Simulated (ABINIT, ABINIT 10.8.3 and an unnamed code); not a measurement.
**Do two plane-wave codes agree on SnSe2 (P-3m1)?**

Wanted: a cross-check of GW on SnSe2 (P-3m1) between programs and kinds of potentials.

Program: ABINIT 10.8.3 and the unnamed code. Level of theory: PBE and many-body steps on it, plane waves. Results are calculated unless marked as measured.

### Step 1. The structure

Symmetry: P-3m1, No. 164, trigonal system. Conventional cell: a = 3.811 Å, b = 3.811 Å, c = 6.136 Å, α = 90.00°, β = 90.00°, γ = 120.00°. Sn has 6 Se at 2.68 Å nearest. Nearest to Se lie 3 Sn at 2.68 Å. Farther neighbours and most contacts between anions are not listed.

The cell and positions come from the Crystallography Open Database and are kept as given unless a step says otherwise.

### Step 2. Empty states on the mesh, 3×3×2 mesh, 582 bands

This step: ABINIT 10.8.3; DFT, PBE, plane waves, norm-conserving pseudopotentials.

The sums over transitions need many empty states on a uniform mesh; this step solves for them.

run.abi

```
acell 3*1.0 Angstrom
rprim 
  3.810999999987 0.000000000003 0.000000000000
  -1.905499999996 3.300422813810 0.000000000000
  0.000000000000 0.000000000000 6.136000000000
ntypat 2
znucl 50 34
natom 3
typat 1 2 2
xred 
  0.000000000000 0.000000000000 0.000000000000
  0.333333333333 0.666666666667 0.249000000000
  0.666666666667 0.333333333333 0.751000000000
pp_dirpath "pseudos"
pseudos "Sn.upf, Se.upf"
ecut 48
ngkpt 3 3 2
nshiftk 1
shiftk 0 0 0
kptopt 1
chksymbreak 0
iscf -2
irdden 1
istwfk *1
nband 582
nbdbuf 52
tolwfr 1e-09
nstep 60
prtvol 0
indata_prefix "in"
outdata_prefix "out"
tmpdata_prefix "tmp"
```

Run with:

```bash
OMP_NUM_THREADS=1 mpirun -n 6 abinit run.abi > log
```

Numbers of over 12 decimals in the logs are rounded to 6 here.

The program printed:

```text
.Version 10.8.3 of ABINIT. v10.8.2 released Aug 2026.

 Symmetries : space group P-3 m 1 (#164); Bravais hP (primitive hexag.)
[... echo of the input left out ...]
== DATASET  1 ==================================================================
-   mpi_nproc: 6, omp_nthreads: 1 (-1 if OMP is not activated)

--- !DatasetInfo
iteration_state: {dtset: 1, }
dimensions: {natom: 3, nkpt: 6, mband: 582, nsppol: 1, nspinor: 1, nspden: 1, mpw: 8305, }
cutoff_energies: {ecut:  48.0, pawecutdg:  -1.0, }
[...]
7.39836    7.39837    7.42082    7.42083    7.44429    7.44429    7.47015    7.49919
   7.51970    7.52100    7.52111    7.53902    7.53989    7.55459    7.55527    7.55979
   7.56268    7.56476    7.58445    7.61740    7.61889    7.63468
 prteigrs : prtvol=0 or 1, do not print more k-points.

== END DATASET(S) ==============================================================
================================================================================

 -outvars: echo values of variables after computation  --------
            nband         582
             nkpt           6
          spgroup         164
 [... the other variables as echoed above ...]

 Calculation completed.
```

Numbers from this step:

```
gap                                                           : 1.100 eV
k of the valence top                                          : 0, 0, 0
k of the conduction bottom                                    : 0, 0, 0
least direct gap                                              : 1.100 eV
k points computed                                             : 6
lowest point of the top converged band, above the valence top : 186.9134 eV
```

On this mesh the gap is 1.100 eV.

The density comes from a self-consistent run that is not shown.

### Step 3. Screening, 3×3×2 mesh, 237 bands, screening to 176.9 eV

The RPA dielectric matrix is built and inverted for each q.

This step: RPA screening on PBE, plane waves, norm-conserving pseudopotentials.

Edit run.abi of step 2 so:

```diff
@@ -21,10 +21,11 @@
 chksymbreak 0
-iscf -2
-irdden 1
 istwfk *1
-nband 582
-nbdbuf 52
-tolwfr 1e-09
-nstep 60
-prtvol 0
+occopt 1
+irdwfk 1
+optdriver 3
+nband 237
+ecuteps 6.5
+inclvkb 2
+awtr 1
+symchi 1
 indata_prefix "in"
```

Run with:

```bash
OMP_NUM_THREADS=1 mpirun -n 8 abinit run.abi > log
```

The program printed:

```text
.Version 10.8.3 of ABINIT. v10.8.2 released Aug 2026.

 Symmetries : space group P-3 m 1 (#164); Bravais hP (primitive hexag.)
[... echo of the input left out ...]
== DATASET  1 ==================================================================
-   mpi_nproc: 8, omp_nthreads: 1 (-1 if OMP is not activated)

--- !DatasetInfo
iteration_state: {dtset: 1, }
dimensions: {natom: 3, nkpt: 6, mband: 237, nsppol: 1, nspinor: 1, nspden: 1, mpw: 8305, }
cutoff_energies: {ecut:  48.0, pawecutdg:  -1.0, }
electrons: {nelect:   7.00000000E+01, charge:   0.00000000E+00, occopt:   1.00000000E+00, tsmear:   1.00000000E-02, }

 SCREENING: Calculation of the susceptibility and dielectric matrices

 Based on a program developped by R.W. Godby, V. Olevano, G. Onida, and L. Reining.
 Incorporated in ABINIT by V. Olevano, G.-M. Rignanese, and M. Torrent.
.Using double precision arithmetic ; gwpc =  8

[... cell and pseudopotentials left out ...]
--------------------------------------------------------------------------------

 ==== K-mesh for the wavefunctions ====
 Number of points in the irreducible wedge :     6
[... list of points left out ...]
 Together with 12 symmetry operations and time-reversal symmetry
 yields    18 points in the full Brillouin Zone.

 ==== Q-mesh for the screening function ====
 Number of points in the irreducible wedge :     6
[... list of points left out ...]
 Together with 12 symmetry operations and time-reversal symmetry
 yields    18 points in the full Brillouin Zone.

 setmesh: FFT mesh size selected  =    27x   27x   50
          total number of points  =        36450

 vcoul_init : cutoff-mode = AUXILIARY_FUNCTION
 q-points for optical limit:   1
     1)      0.000010    0.000020    0.000030

- screening: taking advantage of time-reversal symmetry
- Maximum band index for partially occupied states nbvw = 35
- Remaining bands to be divided among processors   nbcw = 202
- Number of bands treated by each node ~25

 Number of electrons calculated from density =   70.0000; Expected =   70.0000
 average of density, n =  0.134403
 r_s =    1.2111
 omega_plasma =   35.3638 [eV]

 calculating chi0 at frequencies [eV] :
  1    0.000000E+00    0.000000E+00
  2    0.000000E+00    3.536384E+01

--------------------------------------------------------------------------------
  q-point number  1        q = ( 0.000000, 0.000000, 0.000000) [r.l.u.]
--------------------------------------------------------------------------------
[... chi0 elements left out ...]
 For q-point:  0.000010 0.000020 0.000030
  dielectric constant =  19.5683
  dielectric constant without local fields =  22.2856

  Average fulfillment of the sum rule on Im[epsilon] for q-point    1 :     51.59  [%]
[... wings left out ...]
  q-point number  2        q = ( 0.333333, 0.000000, 0.000000) [r.l.u.]
--------------------------------------------------------------------------------
[... chi0 elements left out ...]
  Average fulfillment of the sum rule on Im[epsilon] for q-point    2 :     54.41  [%]

 [... 4 further q-points ...]
```

This step gave:

| Quantity | Value |
| --- | --- |
| ε∞ with local fields, on this mesh, along the program's q direction | 19.57 |
| the same without local fields | 22.29 |
| plasma frequency | 35.36 eV |
| plane waves in the screening matrix | 391 |

Local fields lower ε∞ by 12 %. On a Γ-centred mesh this coarse the value itself is usually too large, while a short band sum pulls it down.

### Step 4. ABINIT, norm-conserving, Godby-Needs plasmon pole

The self-energy is evaluated for the states that the input lists, and the levels follow from it, in one-shot runs by the linearised quasiparticle equation.

This step: G0W0 on PBE, plane waves, norm-conserving pseudopotentials.

Edit run.abi of step 3 so:

```diff
@@ -24,8 +24,15 @@
 irdwfk 1
-optdriver 3
+optdriver 4
 nband 237
+gwcalctyp 0
+ecutsigx 48
+symsigma 1
+nkptgw 1
+kptgw 
+  0.0000000000 0.0000000000 0.0000000000
+bdgw 
+  33 37
 ecuteps 6.5
-inclvkb 2
-awtr 1
-symchi 1
+irdscr 1
+ppmodel 1
 indata_prefix "in"
```

The program printed:

```text
.Version 10.8.3 of ABINIT. v10.8.2 released Aug 2026.

 Symmetries : space group P-3 m 1 (#164); Bravais hP (primitive hexag.)
[... echo of the input left out ...]
== DATASET  1 ==================================================================
-   mpi_nproc: 8, omp_nthreads: 1 (-1 if OMP is not activated)

--- !DatasetInfo
iteration_state: {dtset: 1, }
dimensions: {natom: 3, nkpt: 6, mband: 237, nsppol: 1, nspinor: 1, nspden: 1, mpw: 8305, }
cutoff_energies: {ecut:  48.0, pawecutdg:  -1.0, }
electrons: {nelect:   7.00000000E+01, charge:   0.00000000E+00, occopt:   1.00000000E+00, tsmear:   1.00000000E-02, }

 SIGMA: Calculation of the GW corrections

 Based on a program developped by R.W. Godby, V. Olevano, G. Onida, and L. Reining.
 Incorporated in ABINIT by V. Olevano, G.-M. Rignanese, and M. Torrent.
.Using double precision arithmetic ; gwpc =  8

[... cell and pseudopotentials left out ...]
--------------------------------------------------------------------------------

 ==== K-mesh for the wavefunctions ====
 Number of points in the irreducible wedge :     6
[... list of points left out ...]
 Together with 12 symmetry operations and time-reversal symmetry
 yields    18 points in the full Brillouin Zone.

 ==== Q-mesh for screening function ====
 Number of points in the irreducible wedge :     6
[... list of points left out ...]
 Together with 12 symmetry operations and time-reversal symmetry
 yields    18 points in the full Brillouin Zone.

 vcoul_init : cutoff-mode = AUXILIARY_FUNCTION
 q-points for optical limit:   1
     1)      0.000010    0.000020    0.000030
 setmesh: FFT mesh size selected  =    40x   40x   75
          total number of points  =       120000

 Number of electrons calculated from density =   70.0000; Expected =   70.0000
 average of density, n =  0.134403
 r_s =    1.2111
 omega_plasma =   35.3638 [eV]

 === KS Band Gaps ===
  >>>> For spin  1
   Minimum direct gap =   1.0998 [eV], located at k-point      :   0.0000  0.0000  0.0000
   Fundamental gap    =   1.0998 [eV], Top of valence bands at :   0.0000  0.0000  0.0000
                                       Bottom of conduction at :   0.0000  0.0000  0.0000
 SIGMA fundamental parameters:
 PLASMON POLE MODEL  1
 number of plane-waves for SigmaX                 8305
 number of plane-waves for SigmaC and W            391
 number of plane-waves for wavefunctions          8305
 number of bands                                   237
 number of independent spin polarizations            1
 number of spinorial components                      1
 number of k-points in IBZ                           6
 number of q-points in IBZ                           6
 number of symmetry operations                      12
 number of k-points in BZ                           18
 number of q-points in BZ                           18
 number of frequencies for dSigma/dE                 9
 frequency step for dSigma/dE [eV]                0.25
 number of omega for Sigma on real axis              0
 max omega for Sigma on real axis  [eV]           0.00
 zcut for avoiding poles [eV]                     0.10

 EPSILON^-1 parameters (SCR file):
 dimension of the eps^-1 matrix on file            391
 dimension of the eps^-1 matrix used               391
 number of plane-waves for wavefunctions          8305
 number of bands                                   237
 number of q-points in IBZ                           6
 number of frequencies                               2
 number of real frequencies                          1
 number of imag frequencies                          1

 matrix elements of self-energy operator (all in [eV])

 Perturbative Calculation

--- !SelfEnergy_ee
iteration_state: {dtset: 1, }
kpoint     : [   0.000,    0.000,    0.000, ]
spin       : 1
KS_gap     :    1.100
QP_gap     :    1.701
Delta_QP_KS:    0.601
data: !SigmaeeData |
     Band     E0 <VxcDFT>   SigX SigC(E0)      Z dSigC/dE  Sig(E)    E-E0       E
       33   5.249 -14.622 -16.811   1.734   0.789  -0.268 -14.981  -0.359   4.890
       34   5.249 -14.622 -16.811   1.734   0.789  -0.268 -14.981  -0.359   4.890
       35   5.637 -14.683 -16.739   1.591   0.792  -0.263 -15.051  -0.368   5.269
       36   6.737 -13.871 -10.050  -3.534   0.809  -0.237 -13.639   0.233   6.969
       37   8.603 -11.502  -7.047  -4.289   0.814  -0.229 -11.368   0.135   8.738

== END DATASET(S) ==============================================================
================================================================================

 -outvars: echo values of variables after computation  --------
           etotal      0.0000000000E+00
            nband         237
             nkpt           6
          spgroup         164
 [... the other variables as echoed above ...]

 Calculation completed.
```

This step gave:

```
G0W0 gap on the points computed              : 1.700 eV
starting gap on the mesh                     : 1.100 eV
k of the valence top                         : 0, 0, 0
k of the conduction bottom                   : 0, 0, 0
Z at the valence top                         : 0.792
Z at the conduction bottom                   : 0.809
least direct G0W0 gap on the computed points : 1.700 eV
```

The gap on the mesh goes from 1.10 eV to 1.70 eV, a correction of +0.60 eV.

### Step 5. The unnamed code, norm-conserving, Godby-Needs plasmon pole

This step: unnamed code; G0W0 on PBE, plane waves, norm-conserving pseudopotentials.

G0W0 replaces the xc potential by the self-energy, built once from these orbitals. Only a window of levels is corrected, while the sums run over the empty bands that the input names.

input.yaml

```yaml
crystal:
  lattice:
    - [3.811, 0.0, 0.0]
    - [-1.9055, 3.3004228138, 0.0]
    - [0.0, 0.0, 6.136]
  atoms:
    - { symbol: Sn, position: [0.0, 0.0, 0.0] }
    - { symbol: Se, position: [0.3333333333, 0.6666666667, 0.249] }
    - { symbol: Se, position: [0.6666666667, 0.3333333333, 0.751] }
kpoints:
  mp_grid: { grid: [3, 3, 2] }
hamiltonian:
  xc: pbe
  pseudopotentials: { kind: nc, accuracy: stringent }
scf:
  occupations: { method: fixed }
gw:
  n_empty_bands: 202
  ecut_chi: 176.87
  qp_bands: [v2, c2]
  qp_kpoints: [[0.0, 0.0, 0.0]]
  screening: { model: godby_needs }
  pair_densities: pseudo
  plasmon_pole_fit_frequency: 35.3638
basis:
  ecutwfc: 1306.15
```

Run with:

```bash
dft run input.yaml --threads 8 --pin off --max-ram 14745MiB --backend cpu --events-out ev --progress --plain --runs-dir out
```

The program printed:

```text
Warning: basis.ecutwfc = 1306.15 eV is below the records' recommended 1414.992085 eV, and the density's cutoff is lower with it unless basis.ecutrho_ratio is high enough to keep the records' density cutoff: compare with a run at a higher cutoff
Warning: basis.ecutrho_ratio 4 (ecutrho = 5224.6 eV, dense FFT grid 45×45×75): the grid does not resolve the core-correction charge of Se (measure 0.30 e/Å^2.5); warned from 0.08. The energy and each atom's force then go with where the atoms sit on the grid: [figures from the program's tests cut] If this deck is also warned that a cutoff or its ratio is below what is recommended, mend that before anything below. First try basis.xc_grid, which is 1 on this run (the dense grid itself), where it is not refused (2, then 3). Above 1 the core-correction charge is laid on the exchange–correlation grid, and this warning is never given, whether or not the level is enough: [rest of the remark cut]
Engine: dft, aarch64-unknown-linux-gnu
Pseudopotentials: kind: nc
Pseudopotential: Sn, nc, valence charge 22, recommended cutoff 1387.780699 eV (normal), Sn.nc.paw (PseudoDojo's, or run here from an input of PseudoDojo's; its table is named by hamiltonian.pseudopotentials.accuracy)
Pseudopotential: Se, nc, valence charge 24, recommended cutoff 1414.992085 eV (normal), Se.nc.paw (PseudoDojo's, or run here from an input of PseudoDojo's; its table is named by hamiltonian.pseudopotentials.accuracy)
Functional definition: PBE
  parameter kappa = 0.804
  parameter beta = 0.066725
  exchange = pbe_x(kappa = kappa, mu = beta*pi^2/3)
  correlation = pbe_c(beta = beta)
Crystal: 3 atoms, lattice volume = 77.178 Å³
Basis set: ecut = 1306.15 eV, 8305 PW (Γ)
Bands: 42, of which v1, the nominal top of the filled ones, is band 35 counted from 1 (34 counted from 0)
Symmetry: 12 space group operations
Space group: P-3m1 (ITA 164), of the structure as read, at distance tolerance 4.3e-5 Å
k-points: 6 of 18
Non-local potential: Sn, projectors of the file, l = 0: 2, l = 1: 2, l = 2: 2
Non-local potential: Se, projectors of the file, l = 0: 2, l = 1: 2, l = 2: 2
Initial density: superposition of atomic densities (chi_scale 0.1, normalization cell, long waves kept (reshape's long-wave potential 0.13 eV rms))
Initial wavefunctions: pseudopotential atomic-orbital guess
Functional: x = pbe(κ = 0.804, μ = 0.219515), c = pbe(β = 0.066725)
SCF iter   1: F=—  HF=-24440.301599 eV  |F-HF|=—  |Δ(HF+E_count)|=         —  Δρ=6.48e-2  dr2=4.87e0  ethr=3.10e-3  ⟨swp⟩=5.0  Hψ=887  notcnv=0  defer=27
preconditioner: auto → Resta (q_TF=auto, 2.684 Å⁻¹)  ε∞=3.3  [insulator: Δε(μ)=0.410 eV  Ē_g=11.152 eV  n_scr=22 (ndim 8)  ℏωp=16.9 eV  f_vac=0.145  ε∞_Penn≈3.3]
SCF iter   2: F=—  HF=-24438.989983 eV  |F-HF|=—  |Δ(HF+E_count)|=    1.31e0  Δρ=2.13e-2  dr2=3.22e-1  ethr=3.10e-3  ⟨swp⟩=3.3  Hψ=445  notcnv=0  defer=27
SCF iter   3: F=—  HF=-24438.924838 eV  |F-HF|=—  |Δ(HF+E_count)|=   6.51e-2  Δρ=8.95e-3  dr2=3.87e-2  ethr=4.60e-4  ⟨swp⟩=3.2  Hψ=388  notcnv=0  defer=28
SCF iter   4: F=—  HF=-24438.925945 eV  |F-HF|=—  |Δ(HF+E_count)|=   1.11e-3  Δρ=1.10e-3  dr2=1.01e-3  ethr=5.54e-5  ⟨swp⟩=2.0  Hψ=388  notcnv=0  defer=28
SCF iter   5: F=—  HF=-24438.926839 eV  |F-HF|=—  |Δ(HF+E_count)|=   8.94e-4  Δρ=4.41e-4  dr2=9.28e-5  ethr=1.44e-6  ⟨swp⟩=2.3  Hψ=387  notcnv=0  defer=28
SCF iter   6: F=—  HF=-24438.927053 eV  |F-HF|=—  |Δ(HF+E_count)|=   2.15e-4  Δρ=1.00e-4  dr2=5.91e-6  ethr=1.33e-7  ⟨swp⟩=2.0  Hψ=378  notcnv=0  defer=28
SCF iter   7: F=—  HF=-24438.927074 eV  |F-HF|=—  |Δ(HF+E_count)|=   2.04e-5  Δρ=1.82e-5  dr2=1.94e-7  ethr=8.44e-9  ⟨swp⟩=2.3  Hψ=381  notcnv=0  defer=28
SCF iter   8: F=-24438.927075 eV  HF=-24438.927075 eV  |F-HF|=5.01e-8  |Δ(HF+E_count)|=   7.76e-7  Δρ=4.89e-6  dr2=1.76e-8  ethr=1.43e-10  ⟨swp⟩=13.3  Hψ=1224  notcnv=0
SCF 1 converged in 8 iterations: F = -24438.927075 eV  dr2 = 1.76e-8
NSCF: frozen V_eff on 6 k-points
G₀W₀ screening: q 1/6
[... further progress lines ...]
NSCF: frozen V_eff on 1 k-points
NSCF: frozen V_eff on 1 k-points
SCF converged after 8 iterations
Free energy (F): -24438.927075 eV
Harris-Foulkes:  -24438.927075 eV  (|F-HF|=5.01e-8)
Internal energy: -24438.927075 eV  (E = F + TS)
E sigma→0 (E₀):  -24438.927075 eV
Fermi energy:    9.765682 eV
--- Per-component energies (eV) ---
  E_band       = -3903.326212
  E_kinetic    = 10061.408686
  E_local      = -26672.874960  (includes V_loc(G=0)·N_el)
  E_nonlocal   = -4877.640594
  E_hartree    = 10051.376635
  E_xc         = -2306.944535
  E_vxc        = -2516.976239  (∫ρ·V_xc dr)
  E_ewald      = -10694.252307
  E_smearing   = -0.000000  (= −TS)
  E_closure    = 0.000000  (closes the sum)
  Σ components = -24438.927075   (vs F -24438.927075, Δ=0.00e0)
--- Band table (eV; the first three rows and the last of 6) ---
  k-point 0: bands = [... 31 lower, 9.0784, 9.3846, 9.3846, 9.7657, 10.8478, 12.7108, 14.3914, 14.3914, ... 3 higher]
  k-point 1: bands = [... 31 lower, 8.9884, 8.9884, 9.5384, 9.5384, 12.2041, 12.6767, 14.1174, 14.1174, ... 3 higher]
  k-point 2: bands = [... 31 lower, 6.9063, 7.4035, 9.2122, 9.5699, 11.2821, 13.7513, 15.2689, 15.5703, ... 3 higher]
  k-point 5: bands = [... 31 lower, 5.5484, 6.0397, 9.4030, 9.4030, 12.3140, 14.5013, 14.5013, 15.9875, ... 3 higher]
--- G₀W₀: ω_p = 35.3638 eV, 18 q-points, 202 empty bands' worth ---
  eigenvalues of the whole cell's RPA ε∞ on this k-mesh (on a slab, of 1 + 4πα/V) = 16.3166, 21.2186, 21.2186; static W/v taken at q = 0 is 0.050441
  GN-PPA: 1012788/3098963 pairs with Re ω̃² < 0 across q-mesh
    ik  band        ε_KS         Σx   Σc(E_QP)       V_xc       Z   E_QP_lin       E_QP  E_QP is
     0    34      9.3846   -17.1577     2.0435   -14.6014  0.7832     8.8709     8.8718  root
     0    35      9.7657   -17.0960     1.9063   -14.6702  0.7866     9.2450     9.2462  root
     0    36     10.8478   -10.0795    -3.7279   -13.8810  0.8043    10.9215    10.9214  root
     0    37     12.7108    -7.0843    -4.4539   -11.5299  0.8082    12.7026    12.7026  root
```

It took 14 s on 8 threads; peak memory 1.9 GiB; 1.7 min of CPU time.

In the SCF lines HF is the Harris–Foulkes energy and dr2 the Hartree energy of the density residual, in eV; the loop may stop once dr2 is under the threshold and the program's other checks hold. Hψ counts applications of the Hamiltonian.

This step gave:

```yaml
g0w0_gap_on_the_points_computed: 1.675 eV
starting_gap_on_the_mesh: 1.082 eV
z_at_the_valence_top: 0.7866
z_at_the_conduction_bottom: 0.8043
k_of_the_valence_top: 0, 0, 0
k_of_the_conduction_bottom: 0, 0, 0
gap_by_the_linearised_equation: 1.676 eV
```

Against G0W0 in ABINIT (3×3×2 mesh, 237 bands, screening to 176.9 eV, Godby-Needs plasmon pole), the gap moves by −0.025 eV.

[end of part 1 of 2]

[Paths, hosts, dates, memory and timing lines, banners, echoed tables and standing remarks are left out of the program output.]

[Logs are printed without paths, hosts, clocks, repeated set-up lines and the standing remarks that a program may print on its own settings, such as how far it seeks lower states.]

[Runs of the session that timed out or met a known fault of the program may be left out.]

[Hosts, paths, dates, database ids (printed as entryN), source tags and the programs' standing remarks are cut or masked in the printed files.]

[G0W0 gaps are taken among the corrected bands and points alone; a level outside them can change the order at an edge.]

[Where the unnamed code stands beside ABINIT at settings called matched, ABINIT's density can come from a denser mesh and the files from another edition; pairs whose starting gaps differed by over 0.03 eV were left out, so agreement reads better than it is.]
